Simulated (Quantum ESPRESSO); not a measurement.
# AlP (F-43m): a volume series of phonon spectra, part 5 of 8

Which modes of AlP drive its thermal expansion?

Experimental results on record:
- heat capacity C_P per formula unit 42 J/mol/K and bulk modulus 86 GPa near room temperature (given in “High-Throughput Prediction of Finite-Temperature Properties using the Quasi-Harmonic Approximation”, 2016, arXiv:1603.06924)

Quantum ESPRESSO 7.5; DFT LDA, scalar-relativistic, plane waves, GBRV ultrasoft pseudopotentials.

So far. Step 4 (Self-consistent run): On a basis chosen for the relaxed cell the pressure is 0.005 GPa, small enough for phonons. Step 5 (Born charges and dielectric tensor): The Born charges sum to zero within 0.053 e; the rest is removed before use. Acoustic frequencies in this log differ from zero by the error of the sum rule, which ph.x does not impose.

The database entry behind the starting cell differs from later determinations by our own check (0.1 to 0.3 % short, probably kX units), so it need not match the best structure at ambient conditions.

## (6) A displaced supercell

One atom (for the harmonic constants) or a pair of atoms (for the cubic ones) is moved by a few hundredths of an ångström; the forces on all atoms give a column of force constants. The threshold is tight because the forces are small.

System of this step: AlP. The cell holds 54 atoms: 27 Al and 27 P. Its edges and angles: a = 11.524 Å, b = 11.524 Å, c = 11.524 Å, α = 60.0°, β = 60.0°, γ = 60.0°. It derives from AlP, repeated 3×3×3.

File disp-00001.in:

```
 &control
    calculation='scf',
    prefix='x',
    outdir='./tmp',
    pseudo_dir='./pseudo',
    tprnfor=.true.,
    disk_io='none',
 /
 &system
    ibrav=0,
    nat=54,
    ntyp=2,
    ecutwfc=30.0,
    ecutrho=180.0,
    occupations='fixed',
    nbnd=110,
 /
 &electrons
    conv_thr=1.0d-11,
    mixing_beta=0.7,
    electron_maxstep=100,
 /
ATOMIC_SPECIES
 Al     26.9815  Al.upf
 P      30.9738  P.upf
CELL_PARAMETERS angstrom
     0.000000000    8.148842259    8.148842259
     8.148842259    0.000000000    8.148842259
     8.148842259    8.148842259    0.000000000
ATOMIC_POSITIONS crystal
 Al     0.001735478   0.000000000   0.000000000
 Al     0.333333333   0.000000000   0.000000000
 Al     0.666666667   0.000000000   0.000000000
 Al     0.000000000   0.333333333   0.000000000
 Al     0.333333333   0.333333333   0.000000000
 Al     0.666666667   0.333333333   0.000000000
 Al     0.000000000   0.666666667   0.000000000
 Al     0.333333333   0.666666667   0.000000000
 Al     0.666666667   0.666666667   0.000000000
 Al     0.000000000   0.000000000   0.333333333
 Al     0.333333333   0.000000000   0.333333333
 Al     0.666666667   0.000000000   0.333333333
 Al     0.000000000   0.333333333   0.333333333
 Al     0.333333333   0.333333333   0.333333333
 Al     0.666666667   0.333333333   0.333333333
 Al     0.000000000   0.666666667   0.333333333
 Al     0.333333333   0.666666667   0.333333333
 Al     0.666666667   0.666666667   0.333333333
 Al     0.000000000   0.000000000   0.666666667
 Al     0.333333333   0.000000000   0.666666667
 Al     0.666666667   0.000000000   0.666666667
 Al     0.000000000   0.333333333   0.666666667
 Al     0.333333333   0.333333333   0.666666667
 Al     0.666666667   0.333333333   0.666666667
 Al     0.000000000   0.666666667   0.666666667
 Al     0.333333333   0.666666667   0.666666667
 Al     0.666666667   0.666666667   0.666666667
 P      0.083333333   0.083333333   0.083333333
 P      0.416666667   0.083333333   0.083333333
 P      0.750000000   0.083333333   0.083333333
 P      0.083333333   0.416666667   0.083333333
 P      0.416666667   0.416666667   0.083333333
 P      0.750000000   0.416666667   0.083333333
 P      0.083333333   0.750000000   0.083333333
 P      0.416666667   0.750000000   0.083333333
 P      0.750000000   0.750000000   0.083333333
 P      0.083333333   0.083333333   0.416666667
 P      0.416666667   0.083333333   0.416666667
 P      0.750000000   0.083333333   0.416666667
 P      0.083333333   0.416666667   0.416666667
 P      0.416666667   0.416666667   0.416666667
 P      0.750000000   0.416666667   0.416666667
 P      0.083333333   0.750000000   0.416666667
 P      0.416666667   0.750000000   0.416666667
 P      0.750000000   0.750000000   0.416666667
 P      0.083333333   0.083333333   0.750000000
 P      0.416666667   0.083333333   0.750000000
 P      0.750000000   0.083333333   0.750000000
 P      0.083333333   0.416666667   0.750000000
 P      0.416666667   0.416666667   0.750000000
 P      0.750000000   0.416666667   0.750000000
 P      0.083333333   0.750000000   0.750000000
 P      0.416666667   0.750000000   0.750000000
 P      0.750000000   0.750000000   0.750000000
K_POINTS automatic
 2 2 2 0 0 0
```

The run is started by

```sh
OMP_NUM_THREADS=1 mpirun -n 4 pw.x -nk 4 -in disp-00001.in > disp-00001.out
```

What it wrote:

```text
[banner, memory and clock lines left out]
Program PWSCF v.7.5

     Message from routine setup:
     using ibrav=0 with symmetry is DISCOURAGED, use correct ibrav instead

     G-vector sticks info

     bravais-lattice index     =            0
     lattice parameter (alat)  =      21.7776  a.u.
     unit-cell volume          =    7303.2191 (a.u.)^3
     number of atoms/cell      =           54
     number of atomic types    =            2
     number of electrons       =       216.00
     number of Kohn-Sham states=          110
     kinetic-energy cutoff     =      30.0000  Ry
     charge density cutoff     =     180.0000  Ry
     scf convergence threshold =      1.0E-11
     mixing beta               =       0.7000
     number of iterations used =            8  plain     mixing
     Exchange-correlation=  SLA  PZ   NOGX NOGC
                           (   1   1   0   0   0   0   0)

     celldm(1)=  21.777588  celldm(2)=   0.000000  celldm(3)=   0.000000
     celldm(4)=   0.000000  celldm(5)=   0.000000  celldm(6)=   0.000000

     crystal axes: (cart. coord. in units of alat)
               a(1) = (   0.000000   0.707107   0.707107 )
               a(2) = (   0.707107   0.000000   0.707107 )
               a(3) = (   0.707107   0.707107   0.000000 )

     reciprocal axes: (cart. coord. in units 2 pi/alat)
               b(1) = ( -0.707107  0.707107  0.707107 )
               b(2) = (  0.707107 -0.707107  0.707107 )
               b(3) = (  0.707107  0.707107 -0.707107 )

     PseudoPot. # 1 for Al read from file:
     ./pseudo/Al.upf
     Pseudo is Ultrasoft + core correction, Zval =  3.0
     Using radial grid of  893 points,  3 beta functions with:
                l(1) =   0
                l(2) =   1
                l(3) =   2
     Q(r) pseudized with  8 coefficients,  rinner =    0.900   0.900   0.900
                                                       0.900   0.900

     PseudoPot. # 2 for P  read from file:
     ./pseudo/P.upf
     Pseudo is Ultrasoft + core correction, Zval =  5.0
     Using radial grid of  903 points,  6 beta functions with:
                l(1) =   0
                l(2) =   0
                l(3) =   1
                l(4) =   1
                l(5) =   2
                l(6) =   2
     Q(r) pseudized with  8 coefficients,  rinner =    1.300   1.300   1.300
                                                       1.300   1.300

     atomic species   valence    mass     pseudopotential
     Al                3.00    26.98150     Al( 1.00)
     P                 5.00    30.97380     P ( 1.00)

      2 Sym. Ops. (no inversion) found

   Cartesian axes

     site n.     atom                  positions (alat units)
         1        Al     tau(   1) = (   0.0000000   0.0012272   0.0012272  )
         2        Al     tau(   2) = (   0.0000000   0.2357023   0.2357023  )
         3        Al     tau(   3) = (   0.0000000   0.4714045   0.4714045  )
         4        Al     tau(   4) = (   0.2357023   0.0000000   0.2357023  )
         5        Al     tau(   5) = (   0.2357023   0.2357023   0.4714045  )
         6        Al     tau(   6) = (   0.2357023   0.4714045   0.7071068  )
         7        Al     tau(   7) = (   0.4714045   0.0000000   0.4714045  )
         8        Al     tau(   8) = (   0.4714045   0.2357023   0.7071068  )
         9        Al     tau(   9) = (   0.4714045   0.4714045   0.9428090  )
        10        Al     tau(  10) = (   0.2357023   0.2357023   0.0000000  )
        11        Al     tau(  11) = (   0.2357023   0.4714045   0.2357023  )
        12        Al     tau(  12) = (   0.2357023   0.7071068   0.4714045  )
        13        Al     tau(  13) = (   0.4714045   0.2357023   0.2357023  )
        14        Al     tau(  14) = (   0.4714045   0.4714045   0.4714045  )
        15        Al     tau(  15) = (   0.4714045   0.7071068   0.7071068  )
        16        Al     tau(  16) = (   0.7071068   0.2357023   0.4714045  )
[...]
20        Al     tau(  20) = (   0.4714045   0.7071068   0.2357023  )
        21        Al     tau(  21) = (   0.4714045   0.9428090   0.4714045  )
        22        Al     tau(  22) = (   0.7071068   0.4714045   0.2357023  )
        23        Al     tau(  23) = (   0.7071068   0.7071068   0.4714045  )
        24        Al     tau(  24) = (   0.7071068   0.9428090   0.7071068  )
        25        Al     tau(  25) = (   0.9428090   0.4714045   0.4714045  )
        26        Al     tau(  26) = (   0.9428090   0.7071068   0.7071068  )
        27        Al     tau(  27) = (   0.9428090   0.9428090   0.9428090  )
        28        P      tau(  28) = (   0.1178511   0.1178511   0.1178511  )
        29        P      tau(  29) = (   0.1178511   0.3535534   0.3535534  )
        30        P      tau(  30) = (   0.1178511   0.5892557   0.5892557  )
        31        P      tau(  31) = (   0.3535534   0.1178511   0.3535534  )
        32        P      tau(  32) = (   0.3535534   0.3535534   0.5892557  )
        33        P      tau(  33) = (   0.3535534   0.5892557   0.8249579  )
        34        P      tau(  34) = (   0.5892557   0.1178511   0.5892557  )
        35        P      tau(  35) = (   0.5892557   0.3535534   0.8249579  )
        36        P      tau(  36) = (   0.5892557   0.5892557   1.0606602  )
        37        P      tau(  37) = (   0.3535534   0.3535534   0.1178511  )
        38        P      tau(  38) = (   0.3535534   0.5892557   0.3535534  )
        39        P      tau(  39) = (   0.3535534   0.8249579   0.5892557  )
        40        P      tau(  40) = (   0.5892557   0.3535534   0.3535534  )
        41        P      tau(  41) = (   0.5892557   0.5892557   0.5892557  )
        42        P      tau(  42) = (   0.5892557   0.8249579   0.8249579  )
        43        P      tau(  43) = (   0.8249579   0.3535534   0.5892557  )
[...]
47        P      tau(  47) = (   0.5892557   0.8249579   0.3535534  )
        48        P      tau(  48) = (   0.5892557   1.0606602   0.5892557  )
        49        P      tau(  49) = (   0.8249579   0.5892557   0.3535534  )
        50        P      tau(  50) = (   0.8249579   0.8249579   0.5892557  )
        51        P      tau(  51) = (   0.8249579   1.0606602   0.8249579  )
        52        P      tau(  52) = (   1.0606602   0.5892557   0.5892557  )
        53        P      tau(  53) = (   1.0606602   0.8249579   0.8249579  )
        54        P      tau(  54) = (   1.0606602   1.0606602   1.0606602  )

     number of k points=     6
                       cart. coord. in units 2pi/alat
        k(    1) = (   0.0000000   0.0000000   0.0000000), wk =   0.2500000
[...]
total energy              =    -601.89953398 Ry
     estimated scf accuracy    <       0.00030426 Ry

     iteration #  7     ecut=    30.00 Ry     beta= 0.70
     Davidson diagonalization with overlap
     ethr =  1.41E-07,  avg # of iterations =  2.0

     total energy              =    -601.89959114 Ry
     estimated scf accuracy    <       0.00000303 Ry

     iteration #  8     ecut=    30.00 Ry     beta= 0.70
     Davidson diagonalization with overlap
     ethr =  1.40E-09,  avg # of iterations =  6.2

     total energy              =    -601.89959349 Ry
     estimated scf accuracy    <       0.00000428 Ry

     iteration #  9     ecut=    30.00 Ry     beta= 0.70
     Davidson diagonalization with overlap
     ethr =  1.40E-09,  avg # of iterations =  2.0

     total energy              =    -601.89959404 Ry
     estimated scf accuracy    <       0.00000021 Ry

     iteration # 10     ecut=    30.00 Ry     beta= 0.70
     Davidson diagonalization with overlap
     ethr =  9.93E-11,  avg # of iterations =  4.5

     total energy              =    -601.89959415 Ry
     estimated scf accuracy    <       0.00000015 Ry

     iteration # 11     ecut=    30.00 Ry     beta= 0.70
     Davidson diagonalization with overlap
     ethr =  6.83E-11,  avg # of iterations =  2.0

     total energy              =    -601.89959412 Ry
     estimated scf accuracy    <       0.00000006 Ry

     iteration # 12     ecut=    30.00 Ry     beta= 0.70
     Davidson diagonalization with overlap
     ethr =  2.57E-11,  avg # of iterations =  3.3

     total energy              =    -601.89959414 Ry
     estimated scf accuracy    <          6.2E-09 Ry

     iteration # 13     ecut=    30.00 Ry     beta= 0.70
     Davidson diagonalization with overlap
     ethr =  2.87E-12,  avg # of iterations =  5.7

     total energy              =    -601.89959415 Ry
     estimated scf accuracy    <          1.7E-09 Ry

     iteration # 14     ecut=    30.00 Ry     beta= 0.70
     Davidson diagonalization with overlap
     ethr =  7.94E-13,  avg # of iterations =  3.8

     total energy              =    -601.89959415 Ry
     estimated scf accuracy    <          6.7E-11 Ry

     iteration # 15     ecut=    30.00 Ry     beta= 0.70
     Davidson diagonalization with overlap
     ethr =  1.00E-13,  avg # of iterations =  4.7

     total energy              =    -601.89959415 Ry
     estimated scf accuracy    <          2.6E-11 Ry

     iteration # 16     ecut=    30.00 Ry     beta= 0.70
     Davidson diagonalization with overlap
     ethr =  1.00E-13,  avg # of iterations =  1.0

     total energy              =    -601.89959415 Ry
     estimated scf accuracy    <          1.4E-11 Ry

     iteration # 17     ecut=    30.00 Ry     beta= 0.70
     Davidson diagonalization with overlap
     ethr =  1.00E-13,  avg # of iterations =  1.0

     End of self-consistent calculation

          k = 0.0000 0.0000 0.0000 ( 20179 PWs)   bands (ev):

    -6.6484  -5.5320  -5.5243  -5.5229  -5.5229  -5.5229  -5.5229  -5.5216
    -5.5145  -5.1274  -5.1216  -5.1213  -5.1213  -5.1211  -5.1153  -4.4047
    -4.3930  -4.3921  -4.3917  -4.3912  -4.3909  -4.3909  -4.3907  -4.3902
    -4.3898  -4.3889  -4.3769  -0.0365  -0.0333  -0.0322  -0.0301  -0.0298
    -0.0292  -0.0292  -0.0287  -0.0283  -0.0264  -0.0252  -0.0222   0.5276
     0.5299   0.5329   0.5330   0.5330   0.5330   0.5360   0.5383   0.8822
     0.8845   0.8850   0.8851   0.8856   0.8879   1.3163   1.3185   1.3214
     1.3226   1.3229   1.3233   1.3233   1.3238   1.3241   1.3253   1.3285
     1.3303   3.1854   3.1893   3.1893   3.1912   3.1919   3.1919   3.1919
     3.1919   3.1926   3.1944   3.1944   3.1980   3.4546   3.4580   3.4583
     3.4597   3.4605   3.4608   3.4608   3.4611   3.4620   3.4633   3.4637
     3.4673   4.3323   4.3404   4.3411   4.3420   4.3443   4.3445   4.3445
     4.3446   4.3448   4.3449   4.3449   4.3451   4.3474   4.3482   4.3489
     4.3574   4.9785   4.9805   4.9827   7.0383   7.0425

          k =-0.3536-0.3536 0.3536 ( 20276 PWs)   bands (ev):

    -6.3377  -6.3375  -5.5805  -5.5748  -5.5733  -5.5733  -5.5717  -5.5664
    -5.0149  -5.0089  -5.0086  -5.0086  -5.0083  -5.0028  -4.9077  -4.4630
    -4.4562  -4.4552  -4.4552  -4.4542  -4.4490  -4.3940  -4.3901  -4.3899
[...]
4.7246   4.7278   4.7279   4.7314   7.1035   7.1048

          k =-0.7071 0.0000 0.0000 ( 20206 PWs)   bands (ev):

[...]
4.6610   4.6626   4.6627   4.6641   6.3907   7.2913

          k = 0.3536-0.3536-0.3536 ( 20276 PWs)   bands (ev):

[...]
4.7222   4.7260   4.7300   4.7301   7.1016   7.1054

          k =-0.3536-0.3536-0.3536 ( 20276 PWs)   bands (ev):

[...]
4.7256   4.7257   4.7298   4.7338   7.1035   7.1061

          k = 0.0000-0.7071 0.0000 ( 20206 PWs)   bands (ev):

[...]
0.4573   0.4592   0.4601   0.4609   0.4619   0.4627   0.4636   0.4655
     1.8603   1.8627   1.8634   1.8656   1.9648   1.9676   1.9676   1.9704
     2.2003   2.2024   2.2046   2.2056   2.2062   2.2067   2.2070   2.2074
     2.2077   2.2093   2.2113   2.2136   2.8063   2.8079   2.9049   2.9060
     2.9080   2.9086   2.9093   2.9099   2.9119   2.9130   3.2459   3.2468
     3.2847   3.2863   3.2892   3.2903   3.3223   3.3239   3.3258   3.3262
     3.3266   3.3270   3.3293   3.3319   3.7309   3.7355   3.7385   3.7385
     3.7392   3.7392   3.7421   3.7468   4.2001   4.2023   4.2056   4.2079
     4.6585   4.6616   4.6636   4.6668   6.3907   7.2913

     highest occupied, lowest unoccupied level (ev):     4.9827    6.3907

!    total energy              =    -601.89959415 Ry
     estimated scf accuracy    <          5.7E-13 Ry

     The total energy is the sum of the following terms:
     one-electron contribution =      97.38782227 Ry
     hartree contribution      =      49.18968274 Ry
     xc contribution           =    -275.22160797 Ry
     ewald contribution        =    -473.25549119 Ry

     convergence has been achieved in  17 iterations

     Forces acting on atoms (cartesian axes, Ry/au):

     atom    1 type  1   force =    -0.00023578   -0.00618623   -0.00618623
     atom    2 type  1   force =    -0.00016993    0.00040264    0.00040264
     atom    3 type  1   force =     0.00017350    0.00039708    0.00039708
     atom    4 type  1   force =     0.00029981   -0.00047768    0.00027323
     atom    5 type  1   force =     0.00000014    0.00010673    0.00010660
     atom    6 type  1   force =    -0.00029992    0.00027004   -0.00047800
     atom    7 type  1   force =     0.00012743   -0.00030471    0.00010072
     atom    8 type  1   force =    -0.00012899    0.00009922   -0.00030759
     atom    9 type  1   force =    -0.00000013    0.00010612    0.00010713
     atom   10 type  1   force =     0.00029981    0.00027323   -0.00047768
     atom   11 type  1   force =     0.00000014    0.00010660    0.00010673
     atom   12 type  1   force =    -0.00029992   -0.00047800    0.00027004
     atom   13 type  1   force =     0.00010996   -0.00000293   -0.00000293
     atom   14 type  1   force =    -0.00010999   -0.00000367   -0.00000367
     atom   15 type  1   force =     0.00000048    0.00000890    0.00000890
     atom   16 type  1   force =    -0.00000194   -0.00002909   -0.00002739
[...]
atom   47 type  2   force =     0.00005524   -0.00001946   -0.00007023
     atom   48 type  2   force =    -0.00005479   -0.00006947   -0.00001903
     atom   49 type  2   force =    -0.00002707    0.00006312   -0.00003453
     atom   50 type  2   force =    -0.00000017   -0.00002447   -0.00002456
     atom   51 type  2   force =     0.00002707   -0.00003401    0.00006254
     atom   52 type  2   force =    -0.00003550    0.00000752    0.00000752
     atom   53 type  2   force =     0.00003563    0.00000809    0.00000809
     atom   54 type  2   force =     0.00000005   -0.00001150   -0.00001150

     Total force =     0.010727     Total SCF correction =     0.000001
     Message from routine punch:
     Nothing written, as per user request (disk_io='none')
```

Elapsed: 8.2 min, on 4 MPI ranks of Arm Neoverse V1, shared host.

Numbers from this step:

```yaml
gap_on_the_k_mesh: 1.408 eV
```

Force (size) by element, in eV/Å:

```
element  atoms   mean  spread (r.m.s.)  least  largest
     Al     27  0.014            0.042  0.000    0.225
      P     27  0.011            0.028  0.000    0.111
```

The atoms with the largest values:

| atom | x, y, z (Å) | force (eV/Å) |
| --- | --- | --- |
| Al1 | 0.00, 0.01, 0.01 | -0.006, -0.159, -0.159 |
| P28 | 1.36, 1.36, 1.36 | 0.057, 0.067, 0.067 |
| P30 | 1.36, 6.79, 6.79 | -0.052, 0.063, 0.063 |
| Al4 | 2.72, 0.00, 2.72 | 0.008, -0.012, 0.007 |
| Al10 | 2.72, 2.72, 0.00 | 0.008, 0.007, -0.012 |
| Al6 | 2.72, 5.43, 8.15 | -0.008, 0.007, -0.012 |
| Al12 | 2.72, 8.15, 5.43 | -0.008, -0.012, 0.007 |
| Al2 | 0.00, 2.72, 2.72 | -0.004, 0.010, 0.010 |

At this level the gap is 1.41 eV on the k-mesh of the self-consistent run, which can miss the band edges.

## (7) Forces on a displaced cell

One atom (for the harmonic constants) or a pair of atoms (for the cubic ones) is moved by a few hundredths of an ångström; the forces on all atoms give a column of force constants. The threshold is tight because the forces are small.

disp-00002.in, as its differences from disp-00001.in of step 6:

```diff
@@ -30,3 +30,3 @@
 ATOMIC_POSITIONS crystal
- Al     0.001735478   0.000000000   0.000000000
+ Al     0.000000000   0.000000000   0.000000000
  Al     0.333333333   0.000000000   0.000000000
@@ -57,3 +57,3 @@
  Al     0.666666667   0.666666667   0.666666667
- P      0.083333333   0.083333333   0.083333333
+ P      0.085068811   0.083333333   0.083333333
  P      0.416666667   0.083333333   0.083333333
```

The run is started by

```sh
OMP_NUM_THREADS=1 mpirun -n 4 pw.x -nk 4 -in disp-00002.in > disp-00002.out
```

What it wrote:

```text
[banner, memory and clock lines left out]
Program PWSCF v.7.5

     Message from routine setup:
     using ibrav=0 with symmetry is DISCOURAGED, use correct ibrav instead

     G-vector sticks info

     bravais-lattice index     =            0
     lattice parameter (alat)  =      21.7776  a.u.
     unit-cell volume          =    7303.2191 (a.u.)^3
     number of atoms/cell      =           54
     number of atomic types    =            2
     number of electrons       =       216.00
[...]
atom    1 type  1   force =     0.00201181    0.00245708    0.00245708
     atom    2 type  1   force =    -0.00222322    0.00261075    0.00261075
     atom    3 type  1   force =     0.00000136   -0.00013405   -0.00013405
[...]
atom   53 type  2   force =    -0.00000007   -0.00000161   -0.00000161
     atom   54 type  2   force =    -0.00000869    0.00000170    0.00000170

     Total force =     0.011188     Total SCF correction =     0.000002
     Message from routine punch:
     Nothing written, as per user request (disk_io='none')
[key lines of the parts left out:]
!    total energy              =    -601.89958405 Ry
convergence has been achieved in  17 iterations
```

It took 8.3 min on 4 MPI ranks.

(Part 5 of 8 ends here.)

[Logs are printed without paths, hosts, clocks, repeated set-up lines and the standing remarks that a program may print on its own settings, such as how far it seeks lower states.]

[Hosts, paths, dates, database ids (printed as entryN), source tags and the programs' standing remarks are cut or masked in the printed files.]

[A step with changed settings may run another functional than the one named; its input shows which.]

[Of the runs on displaced cells, only some may be shown.]
